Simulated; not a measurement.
**Cost against accuracy in the optics of TiO2 (model structure)**

How far do the settings move the optical read-outs of TiO2 (model structure)? The cell was made here by substitution or stacking, whether or not such a phase is known.

Program: an electronic-structure code. Level of theory: DFT, PBE, plane-wave PAW, default files, scalar-relativistic, independent-particle optical response without local fields. Results are calculated unless marked as measured.

## Step 1: Starting point

The cell holds 3 atoms: 1 Ti and 2 O. Cell: a = 3.460 Å, b = 3.460 Å, c = 28.145 Å, α = 90.0°, β = 90.0°, γ = 60.0°. All Sn replaced by Ti in a single layer of SnO2. Vacuum lies along c. The height across the vacuum is the one that the program set for its solve, not the one typed.

## Step 2: Relaxation

The structure was built or cut out here, so it is relaxed before any spectrum is computed.

This step: DFT, PBE, plane-wave PAW, default files, scalar-relativistic, relaxation.

input.yaml

```yaml
crystal:
  lattice:
    - [3.45974378, 0.0, 0.0]
    - [1.7298719, 2.99622601, 0.0]
    - [0.0, 0.0, 18.03074667]
  atoms:
    - { symbol: Ti, position: [0.33333333, 0.33333333, 0.5] }
    - { symbol: O, position: [0.0, 0.0, 0.43975917] }
    - { symbol: O, position: [0.66666667, 0.66666667, 0.56024083] }
  periodic: [true, true, false]
kpoints:
  mp_grid: { grid: [9, 9, 1] }
scf:
  occupations: { method: fermi_dirac, width: 0.05 }
hamiltonian:
  xc: pbe
  pseudopotentials: { kind: paw }
output:
  forces: true
  stress: true
relax:
  f_tol: 0.02
  max_steps: 50
  cell: {}
```

Launch:

```console
dft run input.yaml --threads 4 --pin off --max-ram 8192MiB --backend cpu --events-out ev --progress --plain --runs-dir out
```

Numbers of over 12 decimals in the logs are rounded to 6 here.

The program printed:

```text
[...]
F+E_penalty+E_count = -3638.31835530 eV   max|allowed force component| = 2.912e-4 eV/Å   (the final SCF, on the basis selected at the relaxed cell)
  cell:  # Å, volume = 217.8545 Å³
    - [2.989643, -4.9890142491771774e-9, 0]
    - [1.494821, 2.589107, 0]
    - [0, 0, 28.144749]
  atoms:
    - { symbol: Ti, position: [0.333333, 0.333333, 0.320322] }
    - { symbol: O, position: [0, -2.2498662457974307e-18, 0.286044] }
    - { symbol: O, position: [0.666667, 0.666667, 0.354600] }
[key lines of the parts left out:]
SCF converged after 5 iterations
Free energy (F): -3638.318355 eV
Fermi energy:    -6.903667 eV
P = ½ c Tr σ = -0.0164 N/m
```

The job ended after 4.2 s (4 threads of AMD EPYC 9R45, shared host; peak memory 0.61 GiB).

With the open boundary the program solves in a cell lengthened to 28.1 Å along the normal; volumes below are of that cell.

Step by step:

```tsv
step	energy less that of the first step (eV)	largest force component (eV/Å)	volume (Å³)
1	0.0000	3.0102	291.75
2	-1.4072	1.0159	278.13
3	-2.2568	0.7501	251.49
4	-2.7169	0.3973	225.91
5	-2.7546	0.1743	216.33
6	-2.7569	0.0160	218.53
7*	-2.7455	0.0162	218.53
8	-2.7463	0.0004	217.85
9*	-2.7459	0.0003	217.85
```

Relaxation steps marked * repeat the geometry before them on a plane-wave basis chosen anew for their cell, so energy and pressure can jump there.

Forces are held to the 12 operations that the run works with; a distortion that breaks them can't arise in this run.

```tsv
cell as run	before	after	change
a (Å)	3.460	2.990	-13.6 %
b (Å)	3.460	2.990	-13.6 %
```

The atoms that moved most (Å, along periodic axes as changes of fractional coordinates times the final cell, across vacuum about the mean position):

```tsv
atom	dx	dy	dz	length
O2	0.000	0.000	0.121	0.121
O3	0.000	0.000	-0.121	0.121
```

The relaxed structure:

```
Ti O
1.0
     2.98964    0.00000    0.00000
     1.49482    2.58911    0.00000
     0.00000    0.00000   28.14475
Ti O
1 2
Direct
  0.33333 0.33333 0.32032
  0.00000 0.00000 0.28604
  0.66667 0.66667 0.35460
```

The relaxation ends with a largest force component of 2.9e-4 eV/Å.

## Step 3: Spectrum

The spectrum is a sum over vertical transitions between filled and empty bands at the fixed density, so many empty bands are needed.

This step: DFT, PBE, plane-wave PAW, default files, scalar-relativistic, independent-particle optical response without local fields.

input.yaml

```yaml
crystal:
  lattice:
    - [2.9896428467, -5.0e-09, 0.0]
    - [1.4948214277, 2.589106651, 0.0]
    - [0.0, 0.0, 16.93]
  atoms:
    - { symbol: Ti, position: [0.3333333333, 0.3333333333, 0.5] }
    - { symbol: O, position: [0.0, 0.0, 0.4430153489] }
    - { symbol: O, position: [0.6666666667, 0.6666666667, 0.5569846511] }
kpoints:
  mp_grid: { grid: [10, 10, 1] }
scf:
  occupations: { method: fixed }
hamiltonian:
  xc: pbe
  pseudopotentials: { kind: paw }
output:
  optics:
    e_range: [0, 12]
    de: 0.05
    sigma: 0.1
    nscf_kmesh: { grid: [18, 18, 1] }
    bands: { spectra_wanted_up_to: 12 }
```

The program printed:

```text
[...]
Crystal: 3 atoms, lattice volume = 131.047 Å³
Basis set: ecut = 420 eV, 2481 PW (Γ)
Bands: 16, of which v1, the nominal top of the filled ones, is band 12 counted from 1 (11 counted from 0)
[...]
k-points: 14 of 100
[...]
SCF 1 converged in 9 iterations: F = -3638.318397 eV  dr2 = 7.84e-12
[...]
SCF converged after 9 iterations
Free energy (F): -3638.318397 eV
[...]
Fermi energy:    -4.307648 eV
[...]
(head of the table of spectra)
# eps_inf(xx yy zz) = 2.709635 2.709635 1.908542
# eps_inf_bands = all
# eps_inf_summed_bands(xx yy zz) = 2.626061 2.626061 1.795969
# eps_inf_completed(xx yy zz) = 2.709635 2.709635 1.908542
# k_sum = mesh_cells
# eps2_relative_error = 0.0009
# eps_inf_relative_error = 0.0043
# f_sum_n_eff(xx yy zz) = 10.169602 10.169602 8.595150 of n_electrons = 24.000000
# f_sum_n_eff_momentum_only(xx yy zz) = 8.603516 8.603516 7.383553
# n_bands = 27
# n_bands_set_by = photon_energy
# valid_up_to_ev = 16.533562
# evaluated_top_ev = 75.400000
# all_electron_strengths = true
# band_completion = completed
# lanczos_steps = 17
# wanted_up_to_ev = 12.000000
# change_inside_cells = 0.0049 (estimated)
```

Elapsed: 5.4 s, on 4 threads; peak memory 0.8 GiB; 20 s of CPU time.

Numbers from this step:

```
static polarisability along x                         : 2.303 Å
onset (0.5 % absorbance, or the direct gap if higher) : 2.890 eV
strongest absorbance peak                             : 7.158 eV
peak absorbance                                       : 18.15 %
least direct gap on the mesh                          : 2.890 eV
bands summed                                          : 27
spectra valid up to                                   : 16.53 eV
program's estimate of the k-sum error in Im epsilon   : 0.09 %
electrons in the f-sum                                : 10.17
```

The absorbance of the free sheet, E ∥ x or y has structure finer than the step of the table below, so its rows give means over 0.5 eV, whole bins alone (the curve runs from 0 to 12 eV). Peaks (eV: height): 3.70: 7.14, 4.40: 12.9, 5.50: 9.52, 6.05: 16.6, 7.15: 18.1, 7.95: 15.9, 9.75: 8.27.

Table of absorbance of the free sheet, E ∥ x or y by photon energy; means over each step:

```tsv
photon energy (eV)	absorbance of the free sheet, E ∥ x or y (%)
2.0	0
2.5	0.00482
3.0	2.66
3.5	6.05
4.0	5.62
4.5	10.1
5.0	6.99
5.5	6.93
6.0	10.9
6.5	13.0
7.0	16.4
7.5	10.7
8.0	10.9
8.5	4.57
9.0	4.37
9.5	4.50
10.0	3.40
10.5	1.35
11.0	1.13
11.5	1.06
```

## Step 4: Line width, 0.2 eV

The broadening is typed; it stands in for lifetimes and for the finite mesh, and it sets peak heights.

Edit input.yaml of step 3 so:

```diff
@@ -20,3 +20,3 @@
     de: 0.05
-    sigma: 0.1
+    sigma: 0.2
     nscf_kmesh: { grid: [18, 18, 1] }
```

The program printed:

```text
[...]
Crystal: 3 atoms, lattice volume = 131.047 Å³
Basis set: ecut = 420 eV, 2481 PW (Γ)
Bands: 16, of which v1, the nominal top of the filled ones, is band 12 counted from 1 (11 counted from 0)
[...]
k-points: 14 of 100
[...]
SCF 1 converged in 9 iterations: F = -3638.318397 eV  dr2 = 7.84e-12
[...]
SCF converged after 9 iterations
Free energy (F): -3638.318397 eV
[...]
Fermi energy:    -4.307648 eV
[...]
(head of the table of spectra)
# eps_inf(xx yy zz) = 2.710363 2.710363 1.908837
# eps_inf_bands = all
# eps_inf_summed_bands(xx yy zz) = 2.626785 2.626785 1.796255
# eps_inf_completed(xx yy zz) = 2.710363 2.710363 1.908837
# k_sum = mesh_cells
# eps2_relative_error = 0.0081
# eps_inf_relative_error = 0.0043
# f_sum_n_eff(xx yy zz) = 10.170001 10.170001 8.595207 of n_electrons = 24.000000
# f_sum_n_eff_momentum_only(xx yy zz) = 8.603539 8.603539 7.383550
# n_bands = 27
# n_bands_set_by = photon_energy
# valid_up_to_ev = 16.233562
# evaluated_top_ev = 75.950000
# all_electron_strengths = true
# band_completion = completed
# lanczos_steps = 14
# wanted_up_to_ev = 12.000000
# change_inside_cells = 0.0040 (estimated)
```

The job ended after 4.4 s (4 threads; peak memory 0.68 GiB).

Numbers from this step:

```
static polarisability along x                       : 2.304 Å
strongest absorbance peak                           : 7.102 eV
peak absorbance                                     : 17.08 %
spectra valid up to                                 : 16.23 eV
program's estimate of the k-sum error in Im epsilon : 0.81 %
```

The absorbance of the free sheet has structure finer than the step of the table below, so its rows give means over 0.25 eV, whole bins alone (the curve runs from 0 to 12 eV). Peaks (eV: height): base run 3.700: 7.14, 4.400: 12.9, 5.500: 9.52, 6.050: 16.6, 7.150: 18.1, 7.950: 15.9, 9.750: 8.27; line width, 0.2 eV 4.400: 11.1, 7.100: 17.1, 7.950: 12.7, 9.750: 6.06.

The runs together. Absorbance of the free sheet against photon energy; means over each step:

```tsv
photon energy (eV)	base run (%)	line width, 0.2 eV (%)
2.25	0	8.2e-5
2.50	6.0e-5	0.0242
2.75	0.302	0.630
3.00	2.82	2.70
3.25	5.07	4.81
3.50	5.76	5.87
3.75	6.38	5.98
4.00	4.58	5.50
4.25	9.59	9.13
4.50	10.8	10.2
4.75	6.80	7.49
5.00	7.64	7.23
5.25	5.92	6.68
5.50	8.35	7.39
5.75	4.79	6.67
6.00	12.9	11.7
6.25	12.9	13.2
6.50	13.1	13.1
6.75	13.8	14.1
7.00	16.9	16.4
7.25	16.2	15.5
7.50	9.86	10.8
7.75	9.71	10.5
8.00	13.5	11.8
8.25	4.99	6.34
8.50	4.29	4.56
8.75	5.77	5.29
9.00	4.00	4.26
9.25	3.46	3.49
9.50	3.66	4.23
9.75	6.75	5.68
10.00	2.83	3.28
10.25	1.52	1.68
10.50	1.39	1.38
10.75	1.25	1.26
11.00	1.13	1.15
11.25	1.07	1.07
11.50	1.06	1.05
11.75	1.06	1.06
```

The static polarisability stays at 2.30 Å, the least direct gap stays at 2.89 eV, the onset stays at 2.89 eV and the strongest peak goes from 7.16 to 7.10 eV, at about the same cost.

## Step 5: Spin-orbit coupling

Spin-orbit coupling splits p, d and f bands, most on heavy atoms, and doubles the states to solve for.

This step: DFT, PBE, plane-wave PAW, default files, with spin-orbit coupling, independent-particle optical response without local fields.

Edit input.yaml of step 4 so:

```diff
@@ -15,3 +15,6 @@
   xc: pbe
-  pseudopotentials: { kind: paw }
+  pseudopotentials: { kind: paw_fr }
+magnetization:
+  noncollinear: true
+  spin_orbit: true
 output:
@@ -20,3 +23,3 @@
     de: 0.05
-    sigma: 0.2
+    sigma: 0.1
     nscf_kmesh: { grid: [18, 18, 1] }
```

The program printed:

```text
[...]
Crystal: 3 atoms, lattice volume = 131.047 Å³
Basis set: ecut = 420 eV, 2481 PW (Γ)
Bands: 32, of which v1, the nominal top of the filled ones, is band 24 counted from 1 (23 counted from 0)
[...]
k-points: 14 of 100
[...]
SCF 1 converged in 11 iterations: F = -3638.391622 eV  dr2 = 4.00e-12
[...]
SCF converged after 11 iterations
Magnetization: |M| = 0.0000 μB,  M = (+0.0000, +0.0000, +0.0000) μB
[...]
Free energy (F): -3638.391622 eV
[...]
Fermi energy:    -4.307495 eV
[...]
(head of the table of spectra)
# eps_inf(xx yy zz) = 2.709847 2.709847 1.908794
# eps_inf_bands = all
# eps_inf_summed_bands(xx yy zz) = 2.617272 2.617272 1.788601
# eps_inf_completed(xx yy zz) = 2.709847 2.709847 1.908794
# k_sum = mesh_cells
# eps2_relative_error = 0.0009
# eps_inf_relative_error = 0.0043
# f_sum_n_eff(xx yy zz) = 9.825199 9.825199 8.311029 of n_electrons = 24.000000
# f_sum_n_eff_momentum_only(xx yy zz) = 8.305029 8.305029 7.115326
# n_bands = 52
# n_bands_set_by = photon_energy
# valid_up_to_ev = 15.506835
# evaluated_top_ev = 74.150000
# all_electron_strengths = true
# band_completion = completed
# lanczos_steps = 16
# wanted_up_to_ev = 12.000000
# change_inside_cells = 0.0044 (estimated)
```

The job ended after 27 s (4 threads; peak memory 1.4 GiB).

Numbers from this step:

```
onset (0.5 % absorbance, or the direct gap if higher) : 2.872 eV
strongest absorbance peak                             : 7.159 eV
peak absorbance                                       : 18.14 %
least direct gap on the mesh                          : 2.872 eV
bands summed                                          : 52
spectra valid up to                                   : 15.51 eV
program's estimate of the k-sum error in Im epsilon   : 0.09 %
electrons in the f-sum                                : 9.825
```

The absorbance of the free sheet has structure finer than the step of the table below, so its rows give means over 0.5 eV, whole bins alone (the curve runs from 0 to 12 eV). Peaks (eV: height): base run 3.70: 7.14, 4.40: 12.9, 5.50: 9.52, 6.05: 16.6, 7.15: 18.1, 7.95: 15.9, 9.75: 8.27; spin-orbit coupling 3.70: 7.13, 4.40: 12.9, 5.50: 9.48, 6.05: 16.6, 7.15: 18.1, 7.95: 15.9, 9.75: 8.28.

The runs together. Table of absorbance of the free sheet by photon energy; means over each step:

```tsv
photon energy (eV)	base run (%)	spin-orbit coupling (%)
2.0	0	0
2.5	0.00482	0.00573
3.0	2.66	2.67
3.5	6.05	6.05
4.0	5.62	5.62
4.5	10.1	10.1
5.0	6.99	6.98
5.5	6.93	6.93
6.0	10.9	10.9
6.5	13.0	13.0
7.0	16.4	16.4
7.5	10.7	10.7
8.0	10.9	10.9
8.5	4.57	4.57
9.0	4.37	4.37
9.5	4.50	4.49
10.0	3.40	3.41
10.5	1.35	1.36
11.0	1.13	1.13
11.5	1.06	1.06
```

The static polarisability stays at 2.30 Å, the least direct gap goes from 2.89 to 2.87 eV, the onset goes from 2.89 to 2.87 eV and the strongest peak stays at 7.16 eV, at 4.9 times the base run's time.

## Step 6: The ladder

Times are for 4 threads of AMD EPYC 9R45, shared host. The runs compared:

```tsv
no.	run	strongest absorbance peak (eV)	onset (0.5 % absorbance, or the direct gap if higher) (eV)	static polarisability along x (Å)	time	memory (GiB)
1	spectrum	7.158	2.890	2.303	5.4 s	0.80
2	line width, 0.2 eV	7.102	2.890	2.304	4.4 s	0.68
3	spin-orbit coupling	7.159	2.872	2.304	27 s	1.4
```

## Step 7: Results

| Item | Value |
| --- | --- |
| static polarisability along x | 2.30 Å |
| onset (0.5 % absorbance, or the direct gap if higher) | 2.89 eV |
| strongest absorbance peak | 7.16 eV |
| peak absorbance | 18.2 % |

In words: The static polarisability changes by under 1 % in “line width, 0.2 eV” and “spin-orbit coupling”. Lines 0.1 eV wide carry a tail of absorption under the direct gap, past the threshold already at 2.82 eV. Excitons and phonon-assisted transitions are missing, and so are local fields; PBE gaps are as a rule too small, which pulls the onset down and the polarisability up. In the base run ε includes the program's bounded estimate of what the bands above those summed add. In the base run the cell is 16.9 Å high, and the in-plane polarisability is (ε − 1) times that height over 4π; a run in another cell uses its own height.

[Logs are printed without paths, hosts, clocks, repeated set-up lines and the standing remarks that a program may print on its own settings, such as how far it seeks lower states.]

[Hosts, paths, dates, database ids (printed as entryN), source tags and the programs' standing remarks are cut or masked in the printed files.]
